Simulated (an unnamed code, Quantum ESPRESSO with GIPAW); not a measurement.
# Assigning the 19F lines of RbAlF4

The values are calculated: DFT, PBEsol, plane-wave PAW (pslibrary 1.0.0 recipes), scalar-relativistic, GIPAW shieldings (Quantum ESPRESSO with GIPAW, a patched development version). Shifts follow from reference lines fitted to measured solids with this functional and these files. 19F: δ = (90.6 − σ) / 1.258, zero at CFCl3, fitted to 14 measured values, from BaF2, BaLiF3, CdF2, InF3, K3YF6, KF, LiF, MgF2 and NaF and others, with a scatter of 7.1 ppm r.m.s. (CaF2, LaF3 and ScF3 fall off this line, as semilocal functionals put their cations' empty d or f shells too low, and are left out), on σ without the shape term. Kinds of site that fitted badly were split off after the misses were seen, so the scatter is that of the points kept. Spans are on the shift scale.

```xyz
6
Lattice="3.6586 0.0000 0.0000 0.0000 3.6586 0.0000 0.0000 0.0000 6.3061" Properties=species:S:1:pos:R:3 pbc="T T T"
Rb    1.8293    1.8293    3.1530
Al    0.0000    0.0000    0.0000
F     0.0000    0.0000    4.5326
F     0.0000    0.0000    1.7735
F     0.0000    1.8293    0.0000
F     1.8293    0.0000    0.0000
```

The cell is an entry of the Crystallography Open Database; it need not be the form that is stable at ambient conditions. The coordinates shown are those after relaxation (atoms relaxed).

The F sites:

```
site  atom no.  atoms in cell  site symmetry    surroundings     bonds (Å)
F(1)         3              2            4mm  bound to AlRb4  1.77 to 2.93
F(2)         5              2            mmm    bound to Al2         1.829
```

The lines, in order of position:

```
line  δ_iso (ppm)  relative area  span (ppm)  skew
   A       -163.4              1        24.6  1.00
   B       -177.6              1        62.8  0.79
```

Simulated spectrum: 19F MAS at 60 kHz, 20 T (801.6 MHz), lines broadened by 2 ppm; rigid lattice, with dipolar and J couplings left out. Its lines over 1.5 % of the strongest:

```
δ (ppm)  area
 -102.8  0.02
 -163.4  1.00
 -177.6  0.97
 -252.5  0.02
```

Assign each line to a crystallographic site.

By the calculation: A is F(1) (bound to AlRb4); B is F(2) (bound to Al2). F(1) lies on an axis of order three or more, which demands an axial or isotropic tensor.

Measured cost of this study's runs, whether or not they are used above (PBEsol, RbAlF4, 6 atoms, k-mesh 5×5×3, cutoff 55 Ry), all on 4 MPI ranks of Arm Neoverse V1, shared host:

| program | run | wall time |
| --- | --- | --- |
| Quantum ESPRESSO's pw.x | SCF | 15 s |
| Quantum ESPRESSO's gipaw.x | NMR shieldings | 2 min |

Each time is that of one step. Some steps read the files of earlier runs, which need not all be listed here.

[Banner, clock, file and message-heading lines were taken out of the pw.x and gipaw.x logs.]

[Logs are printed without paths, hosts, clocks, repeated set-up lines and the standing remarks that a program may print on its own settings, such as how far it seeks lower states.]

[Hosts, paths, dates, database ids (printed as entryN), source tags and the programs' standing remarks are cut or masked in the printed files.]

[This study's Quantum ESPRESSO runs used a patched development version (8.0dev).]
